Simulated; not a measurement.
System: EuF2, space group Fm-3m.

```xyz
6
Lattice="0.0000 2.8980 2.8980 2.8980 0.0000 2.8980 5.7960 5.7960 0.0000" Properties=species:S:1:pos:R:3 pbc="T T T"
Eu    0.0000    0.0000    0.0000
Eu    2.8980    2.8980    0.0000
F     1.4490    1.4490    1.4490
F     4.3470    4.3470    1.4490
F     4.3470    4.3470    4.3470
F     7.2450    7.2450    4.3470
```

Computed with an electronic-structure code: PBE with U = 6 eV on Eu f; plane-wave spin-polarised DFT, collinear, PAW, self-consistent single point; PAW set soft_1. Settings: cutoff 420 eV, 8×8×4 k-mesh, Fermi-Dirac occupations, smearing width 0.05 eV, search for lower states off, initial order antiferro q=(0,0,1/2) +-, supercell matrix ([1, 0, 0], [0, 1, 0], [0, 0, 2]), start orbitals atoms, PAW set soft 1, starting moments 7 -7 0 0 0 0 μB. Functional: PBE with U = 6 eV on Eu f. The cell is a database entry; whether it is the phase that this substance takes at low temperature was not checked, so the results belong to this structure alone. The program's own search for lower states was off in the run that this rests on. The 4f shell is half filled, so it carries no orbital moment to first order.

The database entry behind the starting cell differs from later determinations by our own check (about 0.8 % short), so it need not match the best structure at ambient conditions.

**Question.** What does the calculation give for the site moment?

By Hund's rule a half-filled 4f shell holds seven parallel spins, so Eu carries about 7 μB. Opposed moments of equal size cancel, so the cell has no net moment. Symmetry leaves 2 kinds of site among the 6 atoms, and equivalent atoms carry values of equal size. Of the site moment by atom, the largest in size is 6.78 μB, on Eu1.

Site moment by atom:

```tsv
atom	site moment (μB)
Eu1	6.78
Eu2	-6.78
F3	0.00
F4	0.00
F5	0.00
F6	0.00
```

Cost of the run (SCF, PBE+U, spin-polarised, EuF2, 6 atoms, k-mesh 8×8×4, cutoff 420 eV): 4 s of wall time on 4 threads of Arm Neoverse V1, shared host.

[Logs and program files are shortened in this print: banners, set-up blocks, solver, clock and traceback lines can be left out without a mark of their own.]

[Logs are printed without paths, hosts, clocks, repeated set-up lines and the standing remarks that a program may print on its own settings, such as how far it seeks lower states.]

[Hosts, paths, dates, database ids (printed as entryN), source tags and the programs' standing remarks are cut or masked in the printed files.]

[Where a cell is said to come from a database of computed structures, the database is the Materials Project.]
